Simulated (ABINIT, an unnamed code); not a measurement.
# SrCl2 (Fm-3m): one GW calculation in two programs, part 2 of 2

At matched settings, how closely do two programs agree for SrCl2 (Fm-3m)?

ABINIT 10.8.3.22 (patched build) and the unnamed code; PBE and many-body steps on it, plane waves. Known limits of the many-body steps: not at the basis limit; no spin-orbit coupling; coarse k mesh.

So far. Step 3 (Screening, 2×2×2 mesh, 68 bands, screening to 114.3 eV): Local fields lower ε∞ by 15 %. On a Γ-centred mesh this coarse the value itself is usually too large, while a short band sum pulls it down. Step 4 (ABINIT, norm-conserving, Godby-Needs plasmon pole): The gap on the mesh goes from 5.34 eV to 7.26 eV, a correction of +1.92 eV.

### Step 6. ABINIT, norm-conserving, contour deformation

This step: G0W0 on PBE, plane waves, norm-conserving pseudopotentials.

run.abi

```
acell 3*1.0 Angstrom
rprim 
  -0.000000000000 3.488350000000 3.488350000000
  3.488350000000 0.000000000000 3.488350000000
  3.488350000000 3.488350000000 -0.000000000000
ntypat 2
znucl 38 17
natom 3
typat 1 2 2
xred 
  0.000000000000 0.000000000000 0.000000000000
  0.250000000000 0.250000000000 0.250000000000
  0.750000000000 0.750000000000 0.750000000000
pp_dirpath "pseudos"
pseudos "Sr.upf, Cl.upf"
ecut 28
ngkpt 2 2 2
nshiftk 1
shiftk 0 0 0
kptopt 1
chksymbreak 0
istwfk *1
occopt 1
irdwfk 1
optdriver 4
nband 68
gwcalctyp 2
ecutsigx 28
symsigma 1
nkptgw 2
kptgw 
  0.5000000000 0.5000000000 0.0000000000
  0.0000000000 0.0000000000 0.0000000000
bdgw 
  10 14
  10 15
ecuteps 4.2
irdscr 1
indata_prefix "in"
outdata_prefix "out"
tmpdata_prefix "tmp"
```

Run with:

```sh
> abinit run.abi > log
```

Numbers of over 12 decimals in the logs are rounded to 6 here.

Log:

```text
.Version 10.8.3.22 of ABINIT. v10.8.2 released Aug 2026.

 Symmetries : space group Fm -3 m (#225); Bravais cF (face-center cubic)
[... echo of the input left out ...]
== DATASET  1 ==================================================================
-   mpi_nproc: 1, omp_nthreads: -1 (-1 if OMP is not activated)

--- !DatasetInfo
iteration_state: {dtset: 1, }
dimensions: {natom: 3, nkpt: 3, mband: 68, nsppol: 1, nspinor: 1, nspden: 1, mpw: 4088, }
cutoff_energies: {ecut:  28.0, pawecutdg:  -1.0, }
electrons: {nelect:   2.40000000E+01, charge:   0.00000000E+00, occopt:   1.00000000E+00, tsmear:   1.00000000E-02, }

 SIGMA: Calculation of the GW corrections

 Based on a program developped by R.W. Godby, V. Olevano, G. Onida, and L. Reining.
 Incorporated in ABINIT by V. Olevano, G.-M. Rignanese, and M. Torrent.
.Using double precision arithmetic ; gwpc =  8

[... cell and pseudopotentials left out ...]
--------------------------------------------------------------------------------

 ==== K-mesh for the wavefunctions ====
 Number of points in the irreducible wedge :     3
[... list of points left out ...]
 Together with 48 symmetry operations and time-reversal symmetry
 yields     8 points in the full Brillouin Zone.

 ==== Q-mesh for screening function ====
 Number of points in the irreducible wedge :     3
[... list of points left out ...]
 Together with 48 symmetry operations and time-reversal symmetry
 yields     8 points in the full Brillouin Zone.

 vcoul_init : cutoff-mode = AUXILIARY_FUNCTION
 q-points for optical limit:   1
     1)      0.000010    0.000020    0.000030
 setmesh: FFT mesh size selected  =    45x   45x   45
          total number of points  =        91125

 Number of electrons calculated from density =   24.0000; Expected =   24.0000
[...]
number of omega for Sigma on real axis              0
 max omega for Sigma on real axis  [eV]           0.00
 zcut for avoiding poles [eV]                     0.10

 EPSILON^-1 parameters (SCR file):
 dimension of the eps^-1 matrix on file            259
 dimension of the eps^-1 matrix used               259
 number of plane-waves for wavefunctions          4015
 number of bands                                    68
 number of q-points in IBZ                           3
 number of frequencies                              24
 number of real frequencies                         16
 number of imag frequencies                          8

 matrix elements of self-energy operator (all in [eV])

 Perturbative Calculation

--- !SelfEnergy_ee
iteration_state: {dtset: 1, }
kpoint     : [   0.500,    0.500,    0.000, ]
spin       : 1
KS_gap     :    5.512
QP_gap     :    7.826
Delta_QP_KS:    2.314
data: !SigmaeeData |
     Band     E0 <VxcDFT>   SigX SigC(E0)      Z dSigC/dE  Sig(E)    E-E0       E
       10   1.271 -14.390 -18.136   2.508   0.805  -0.243 -15.386  -0.996   0.276
       10   0.000   0.000   0.000  -0.000   0.000   0.000  -0.000  -0.000  -0.000
       11   1.271 -14.390 -18.136   2.508   0.805  -0.243 -15.386  -0.996   0.276
[...]
--- !SelfEnergy_ee
iteration_state: {dtset: 1, }
kpoint     : [   0.000,    0.000,    0.000, ]
spin       : 1
KS_gap     :    5.677
QP_gap     :    7.650
Delta_QP_KS:    1.974
data: !SigmaeeData |
     Band     E0 <VxcDFT>   SigX SigC(E0)      Z dSigC/dE  Sig(E)    E-E0       E
[...]
15   7.776  -9.730  -4.691  -2.939   0.854  -0.172  -7.938   1.792   9.568
       15   0.000   0.000   0.000  -0.000   0.000   0.000  -0.000  -0.000  -0.000

== END DATASET(S) ==============================================================
================================================================================

 -outvars: echo values of variables after computation  --------
           etotal      0.0000000000E+00
            nband          68
             nkpt           3
          spgroup         225
 [... the other variables as echoed above ...]

 Calculation completed.
```

Numbers from this step:

| Property | Result |
| --- | --- |
| G0W0 gap on the points computed | 7.252 eV |
| starting gap on the mesh | 5.343 eV |
| k of the valence top | 0.5, 0.5, 0 |
| k of the conduction bottom | 0, 0, 0 |
| Z at the valence top | 0.804 |
| Z at the conduction bottom | 0.861 |
| least direct G0W0 gap on the computed points | 7.65 eV |

Against G0W0 in ABINIT (2×2×2 mesh, 68 bands, screening to 114.3 eV, Godby-Needs plasmon pole), the gap moves by −0.009 eV.

### Step 7. The unnamed code, norm-conserving, Godby-Needs plasmon pole

This step: unnamed code; G0W0 on PBE, plane waves, norm-conserving pseudopotentials.

G0W0 replaces the xc potential by the self-energy, built once from these orbitals. Only a window of levels is corrected, while the sums run over the empty bands that the input names.

input.yaml

```yaml
crystal:
  lattice:
    - [0.0, 3.48835, 3.48835]
    - [3.48835, 0.0, 3.48835]
    - [3.48835, 3.48835, 0.0]
  atoms:
    - { symbol: Sr, position: [0.0, 0.0, 0.0] }
    - { symbol: Cl, position: [0.25, 0.25, 0.25] }
    - { symbol: Cl, position: [0.75, 0.75, 0.75] }
kpoints:
  mp_grid: { grid: [2, 2, 2] }
hamiltonian:
  xc: pbe
  pseudopotentials: { kind: nc, accuracy: standard }
scf:
  occupations: { method: fixed }
gw:
  n_empty_bands: 56
  ecut_chi: 114.29
  qp_bands: [v2, c2]
  qp_kpoints: [[0.5, 0.5, 0.0], [0.0, 0.0, 0.0]]
  screening: { model: godby_needs }
  pair_densities: pseudo
  plasmon_pole_fit_frequency: 19.7432
basis:
  ecutwfc: 761.92
```

Run with:

```sh
> dft run input.yaml --threads 1 --pin off --max-ram 2764MiB --backend cpu --events-out ev --progress --plain --runs-dir out
```

Log:

```text
Warning: basis.ecutwfc = 761.92 eV is below the records' recommended 925.187132 eV, and the density's cutoff is lower with it unless basis.ecutrho_ratio is high enough to keep the records' density cutoff: compare with a run at a higher cutoff
Engine: dft, x86_64-unknown-linux-gnu
Pseudopotentials: kind: nc
Pseudopotential: Sr, nc, valence charge 10, recommended cutoff 925.187132 eV (normal), Sr.nc.paw (PseudoDojo's, or run here from an input of PseudoDojo's; its table is named by hamiltonian.pseudopotentials.accuracy)
Pseudopotential: Cl, nc, valence charge 7, recommended cutoff 789.130201 eV (normal), Cl.nc.paw (PseudoDojo's, or run here from an input of PseudoDojo's; its table is named by hamiltonian.pseudopotentials.accuracy)
Functional definition: PBE
  parameter kappa = 0.804
  parameter beta = 0.066725
  exchange = pbe_x(kappa = kappa, mu = beta*pi^2/3)
  correlation = pbe_c(beta = beta)
Crystal: 3 atoms, lattice volume = 84.897 Å³
Basis set: ecut = 761.92 eV, 4015 PW (Γ)
Bands: 16, of which v1, the nominal top of the filled ones, is band 12 counted from 1 (11 counted from 0)
Symmetry: 48 space group operations
Space group: Fm-3m (ITA 225), of the structure as read, at distance tolerance 4.4e-5 Å
k-points: 3 of 8
Non-local potential: Sr, projectors of the file, l = 0: 2, l = 1: 2, l = 2: 2
Non-local potential: Cl, projectors of the file, l = 0: 2, l = 1: 2, l = 2: 2
Initial density: superposition of atomic densities (chi_scale 0.1, normalization cell, long waves kept (reshape's long-wave potential 0.00 eV rms))
Initial wavefunctions: pseudopotential atomic-orbital guess
Functional: x = pbe(κ = 0.804, μ = 0.219515), c = pbe(β = 0.066725)
SCF iter   1: F=—  HF=-1832.510958 eV  |F-HF|=—  |Δ(HF+E_count)|=         —  Δρ=3.98e-2  dr2=2.48e0  ethr=3.10e-3  ⟨swp⟩=6.3  Hψ=272  notcnv=0  defer=4
preconditioner: auto → none  [insulator: Δε(μ)=4.113 eV  Ē_g=13.436 eV  n_scr=14 (ndim 8)  ℏωp=18.9 eV  f_vac=0.014  ε∞_Penn≈3.0]
SCF iter   2: F=—  HF=-1831.481284 eV  |F-HF|=—  |Δ(HF+E_count)|=    1.03e0  Δρ=1.13e-2  dr2=1.66e-1  ethr=3.10e-3  ⟨swp⟩=5.0  Hψ=143  notcnv=0  defer=2
SCF iter   3: F=—  HF=-1831.456098 eV  |F-HF|=—  |Δ(HF+E_count)|=   2.52e-2  Δρ=4.57e-3  dr2=1.70e-2  ethr=6.91e-4  ⟨swp⟩=3.0  Hψ=77  notcnv=0  defer=5
SCF iter   4: F=—  HF=-1831.463119 eV  |F-HF|=—  |Δ(HF+E_count)|=   7.02e-3  Δρ=1.20e-3  dr2=8.37e-4  ethr=7.10e-5  ⟨swp⟩=5.0  Hψ=102  notcnv=0  defer=5
SCF iter   5: F=—  HF=-1831.464184 eV  |F-HF|=—  |Δ(HF+E_count)|=   1.06e-3  Δρ=1.11e-4  dr2=1.45e-5  ethr=3.49e-6  ⟨swp⟩=3.0  Hψ=82  notcnv=0  defer=5
SCF iter   6: F=—  HF=-1831.464191 eV  |F-HF|=—  |Δ(HF+E_count)|=   6.29e-6  Δρ=1.54e-5  dr2=2.50e-7  ethr=6.05e-8  ⟨swp⟩=2.0  Hψ=81  notcnv=0  defer=5
SCF iter   7: F=-1831.464191 eV  HF=-1831.464191 eV  |F-HF|=9.32e-9  |Δ(HF+E_count)|=   4.96e-8  Δρ=4.07e-6  dr2=1.56e-8  ethr=4.17e-10  ⟨swp⟩=7.7  Hψ=282  notcnv=0
SCF 1 converged in 7 iterations: F = -1831.464191 eV  dr2 = 1.56e-8
NSCF: frozen V_eff on 3 k-points
G₀W₀ screening: q 1/3
[... further progress lines ...]
NSCF: frozen V_eff on 1 k-points
NSCF: frozen V_eff on 1 k-points
SCF converged after 7 iterations
Free energy (F): -1831.464191 eV
Harris-Foulkes:  -1831.464191 eV  (|F-HF|=9.32e-9)
Internal energy: -1831.464191 eV  (E = F + TS)
E sigma→0 (E₀):  -1831.464191 eV
Fermi energy:    3.160777 eV
--- Per-component energies (eV) ---
  E_band       = -145.755280
  E_kinetic    = 554.988629
  E_local      = -1209.440784  (includes V_loc(G=0)·N_el)
  E_nonlocal   = 257.935142
  E_hartree    = 318.082247
  E_xc         = -474.261791
  E_vxc        = -385.403123  (∫ρ·V_xc dr)
  E_ewald      = -1278.767635
  E_smearing   = -0.000000  (= −TS)
  E_closure    = -0.000000  (closes the sum)
  Σ components = -1831.464191   (vs F -1831.464191, Δ=0.00e0)
--- Band table (eV) ---
  k-point 0: bands = [... 8 lower, 1.0408, 2.8259, 2.8259, 2.8259, 8.4935, 9.2520, 9.2520, 12.1242]
  k-point 1: bands = [... 8 lower, 1.6674, 1.8449, 2.1159, 2.1159, 9.8731, 9.8731, 10.6727, 11.0015]
  k-point 2: bands = [... 8 lower, 1.2874, 2.7633, 2.7633, 3.1608, 8.6580, 10.1976, 10.7753, 11.1603]
--- G₀W₀: ω_p = 19.7432 eV, 8 q-points, 56 empty bands' worth ---
  eigenvalues of the whole cell's RPA ε∞ on this k-mesh (on a slab, of 1 + 4πα/V) = 2.8702, 2.8702, 2.8702; static W/v taken at q = 0 is 0.348413
  GN-PPA: 117658/449189 pairs with Re ω̃² < 0 across q-mesh
  bands read: the sum over 68 bands ends inside a degenerate multiplet in 3 slots, whose members it reads at an even weight; the widest, k=0: bands 68 to 70 (counted from 1) at 1/3 each
    ik  band        ε_KS         Σx   Σc(E_QP)       V_xc       Z   E_QP_lin       E_QP  E_QP is
     0    11      2.8259   -19.0606     3.1732   -14.4679  0.8027     1.3915     1.4064  root
     0    12      2.8259   -19.0606     3.1732   -14.4679  0.8027     1.3915     1.4064  root
     0    13      8.4935    -3.6195    -3.3848    -7.7242  0.8538     9.2165     9.2134  root
     0    14      9.2520    -4.6947    -3.4896    -9.7359  0.8499    10.8189    10.8037  root
     2    11      2.7633   -18.8910     3.1196   -14.3853  0.8029     1.3632     1.3772  root
     2    12      3.1608   -19.2753     3.1191   -14.8012  0.8027     1.7924     1.8057  root
     2    13      8.6580    -4.0584    -3.2870    -8.4598  0.8538     9.7797     9.7724  root
     2    14     10.1976    -5.5507    -3.6599   -11.0109  0.8451    12.0194    11.9980  root
```

Run time: 2.4 s. Hardware: 1 thread; peak memory 0.35 GiB.

This step gave:

* G0W0 gap on the points computed: 7.408 eV
* starting gap on the mesh: 5.333 eV
* Z at the valence top: 0.8027
* Z at the conduction bottom: 0.8538
* k of the valence top: 0, -0.5, -0.5
* k of the conduction bottom: 0, 0, 0
* gap by the linearised equation: 7.424 eV

Against G0W0 in ABINIT (2×2×2 mesh, 68 bands, screening to 114.3 eV, Godby-Needs plasmon pole), the gap moves by +0.147 eV.

### Step 8. The unnamed code, PAW, contour deformation

This step: G0W0 on PBE, plane waves, PAW.

input.yaml, the sections that differ from step 7:

```yaml
hamiltonian:
  xc: pbe
gw:
  n_empty_bands: 56
  ecut_chi: 114.29
  qp_bands: [v2, c2]
  qp_kpoints: [[0.5, 0.5, 0.0], [0.0, 0.0, 0.0]]
  screening: { model: contour_deformation }
# crystal, kpoints, scf: as in step 7
# basis: removed
```

Log:

```text
[...]
Crystal: 3 atoms, lattice volume = 84.897 Å³
Basis set: ecut = 420 eV, 1639 PW (Γ)
Bands: 16, of which v1, the nominal top of the filled ones, is band 12 counted from 1 (11 counted from 0)
Symmetry: 48 space group operations
[...]
k-points: 3 of 8
[...]
SCF iter   1: F=—  HF=-5710.685338 eV  |F-HF|=—  |Δ(HF+E_count)|=         —  Δρ=5.05e-4  dr2=2.72e-4  ethr=1.77e-3  ⟨swp⟩=6.0  Hψ=282  notcnv=0  defer=5
[...]
SCF iter   6: F=-5710.685250 eV  HF=-5710.685250 eV  |F-HF|=1.10e-9  |Δ(HF+E_count)|=   6.05e-9  Δρ=3.53e-7  dr2=5.41e-11  ethr=3.89e-12  ⟨swp⟩=5.7  Hψ=212  notcnv=0
SCF 1 converged in 6 iterations: F = -5710.685250 eV  dr2 = 5.41e-11
[...]
NSCF: frozen V_eff on 3 k-points
G₀W₀ screening: q 1/3
[... further progress lines ...]
[...]
SCF converged after 6 iterations
Free energy (F): -5710.685250 eV
[...]
Internal energy: -5710.685250 eV  (E = F + TS)
E sigma→0 (E₀):  -5710.685250 eV
Fermi energy:    3.114905 eV
[...]
--- Band table (eV) ---
  k-point 0: bands = [... 8 lower, 0.9935, 2.7800, 2.7800, 2.7800, 8.4481, 9.2011, 9.2011, 12.0758]
  k-point 1: bands = [... 8 lower, 1.6210, 1.7984, 2.0697, 2.0697, 9.8223, 9.8223, 10.6222, 10.9534]
  k-point 2: bands = [... 8 lower, 1.2409, 2.7173, 2.7173, 3.1149, 8.6087, 10.1475, 10.7239, 11.1095]
--- G₀W₀: contour deformation, 5 samples at zero and on the imaginary axis and 1 off it, 8 q-points, 56 empty bands' worth ---
[...]
0    11      2.7800   -21.2446     3.1958   -16.8344  0.7922     1.5485     1.5657  root
     0    12      2.7800   -21.2446     3.1958   -16.8344  0.7922     1.5485     1.5657  root
     0    13      8.4481    -4.9976    -3.3741    -9.1157  0.8462     9.1970     9.1921  root
     0    14      9.2011    -5.5223    -3.5511   -10.6198  0.8388    10.7728    10.7476  root
     2    11      2.7173   -20.9987     3.1399   -16.6723  0.7923     1.5145     1.5308  root
     2    12      3.1149   -21.5356     3.1372   -17.2551  0.7929     1.9569     1.9716  root
     2    13      8.6087    -4.7939    -3.3204    -9.2433  0.8442     9.7498     9.7376  root
     2    14     10.1475    -6.9453    -3.7236   -12.4698  0.8338    11.9842    11.9482  root
```

Wall time 1.4 s (1 thread); peak memory 0.34 GiB.

Numbers from this step:

* G0W0 gap on the points computed: 7.220 eV
* starting gap on the mesh: 5.333 eV
* Z at the valence top: 0.7929
* Z at the conduction bottom: 0.8462
* k of the valence top: 0, -0.5, -0.5
* k of the conduction bottom: 0, 0, 0
* gap by the linearised equation: 7.240 eV

Against G0W0 in ABINIT (2×2×2 mesh, 68 bands, screening to 114.3 eV, contour deformation), the gap moves by −0.032 eV.

### Step 9. The unnamed code, norm-conserving, contour deformation

This step: G0W0 on PBE, plane waves, norm-conserving pseudopotentials.

input.yaml, as its differences from that of step 8:

```diff
@@ -13,2 +13,3 @@
   xc: pbe
+  pseudopotentials: { kind: nc, accuracy: standard }
 scf:
@@ -21 +22,4 @@
   screening: { model: contour_deformation }
+  pair_densities: pseudo
+basis:
+  ecutwfc: 761.92
```

Log:

```text
[...]
Crystal: 3 atoms, lattice volume = 84.897 Å³
Basis set: ecut = 761.92 eV, 4015 PW (Γ)
Bands: 16, of which v1, the nominal top of the filled ones, is band 12 counted from 1 (11 counted from 0)
Symmetry: 48 space group operations
[...]
k-points: 3 of 8
[...]
0    13      8.4935    -3.6195    -3.3923    -7.7242  0.8459     9.2104     9.2059  root
     0    14      9.2520    -4.6947    -3.5133    -9.7359  0.8388    10.8044    10.7799  root
     2    11      2.7633   -18.8910     3.1401   -14.3853  0.7909     1.3758     1.3978  root
     2    12      3.1608   -19.2753     3.1342   -14.8012  0.7913     1.8004     1.8209  root
     2    13      8.6580    -4.0584    -3.2978    -8.4598  0.8442     9.7732     9.7616  root
     2    14     10.1976    -5.5507    -3.6907   -11.0109  0.8337    12.0016    11.9670  root
[key lines of the parts left out:]
SCF converged after 7 iterations
Free energy (F): -1831.464191 eV
Fermi energy:    3.160777 eV
```

The job ended after 2.1 s (1 thread; peak memory 0.35 GiB).

This step gave:

```
G0W0 gap on the points computed : 7.385 eV
starting gap on the mesh        : 5.333 eV
k of the valence top            : 0, -0.5, -0.5
k of the conduction bottom      : 0, 0, 0
gap by the linearised equation  : 7.410 eV
```

Against G0W0 in ABINIT (2×2×2 mesh, 68 bands, screening to 114.3 eV, contour deformation), the gap moves by +0.133 eV.

### Step 10. The runs together

Times are wall times on the hardware named with each run, good to a factor of about two. A run's time includes the screening step that it read.

```csv
run,mesh,bands,screening cutoff (eV),DFT gap (eV),gap on the mesh (eV),direct (eV),ε∞ used,time
"ABINIT, norm-conserving, Godby-Needs plasmon pole",2×2×2,68,114.3,5.343,7.261,7.663,2.86,-
"ABINIT, norm-conserving, contour deformation",2×2×2,68,114.3,5.343,7.252,7.650,2.87,-
"unnamed code, norm-conserving, Godby-Needs plasmon pole",2×2×2,68,114.29,5.333,7.408,-,2.87,2.4 s
"unnamed code, PAW, contour deformation",2×2×2,68,114.29,5.333,7.220,-,2.87,1.4 s
"unnamed code, norm-conserving, contour deformation",2×2×2,68,114.29,5.333,7.385,-,2.87,2.1 s
```

### Step 11. What came out

```
ABINIT, norm-conserving, Godby-Needs plasmon pole : 7.261 eV
ABINIT, norm-conserving, contour deformation      : 7.252 eV
unnamed code, norm-conserving, Godby-Needs plasmon pole : 7.408 eV
unnamed code, PAW, contour deformation                  : 7.220 eV
unnamed code, norm-conserving, contour deformation      : 7.385 eV
known limits                                      : not at the basis limit; no spin-orbit coupling; coarse k mesh
```

**Reading.** The unnamed code, norm-conserving, Godby-Needs plasmon pole lies +0.147 eV from ABINIT, norm-conserving, Godby-Needs plasmon pole; the starts differ by −0.010 eV and the shifts by +0.157 eV. The unnamed code solves the quasiparticle equation for its root while ABINIT linearises it; linearised, the unnamed code gives 7.424 eV, +0.163 eV from ABINIT. The unnamed code, PAW, contour deformation lies −0.032 eV from ABINIT, norm-conserving, contour deformation; the starts differ by −0.010 eV and the shifts by −0.022 eV. The unnamed code solves the quasiparticle equation for its root while ABINIT linearises it; linearised, the unnamed code gives 7.240 eV, −0.012 eV from ABINIT. The unnamed code, norm-conserving, contour deformation lies +0.133 eV from ABINIT, norm-conserving, contour deformation; the starts differ by −0.010 eV and the shifts by +0.143 eV. The unnamed code solves the quasiparticle equation for its root while ABINIT linearises it; linearised, the unnamed code gives 7.410 eV, +0.158 eV from ABINIT. Rows with PAW differ in potentials and in the treatment of core-valence exchange; only pairs with norm-conserving files and the same frequency model test the programs themselves. The unnamed code builds its density on the GW mesh itself and its time holds the whole chain; ABINIT read a density from a denser mesh. Bands and cutoff are finite, so the gap is not at the basis limit. The miss can reach some tenths of an eV and take either sign; the mesh is an error of its own. In the G0W0 runs levels were corrected at 2 k points alone, so a gap called «on the mesh» is the least over those, and an edge elsewhere would be missed. The 2×2×2 mesh is coarse for this cell (its supercell is 10 Å along the shortest edge). The RPA ε∞ on it, from the PBE start, is 2.87; such meshes misread the long-range screening, most where the gap is narrow. The many-body steps are scalar-relativistic: spin-orbit coupling is not in them.

[Paths, hosts, dates, memory and timing lines, banners, echoed tables and standing remarks are left out of the program output.]

[Logs are printed without paths, hosts, clocks, repeated set-up lines and the standing remarks that a program may print on its own settings, such as how far it seeks lower states.]

[Runs of the session that timed out or met a known fault of the program may be left out.]

[Hosts, paths, dates, database ids (printed as entryN), source tags and the programs' standing remarks are cut or masked in the printed files.]

[G0W0 gaps are taken among the corrected bands and points alone; a level outside them can change the order at an edge.]

[Where the unnamed code stands beside ABINIT at settings called matched, ABINIT's density can come from a denser mesh and the files from another edition; pairs whose starting gaps differed by over 0.03 eV were left out, so agreement reads better than it is.]
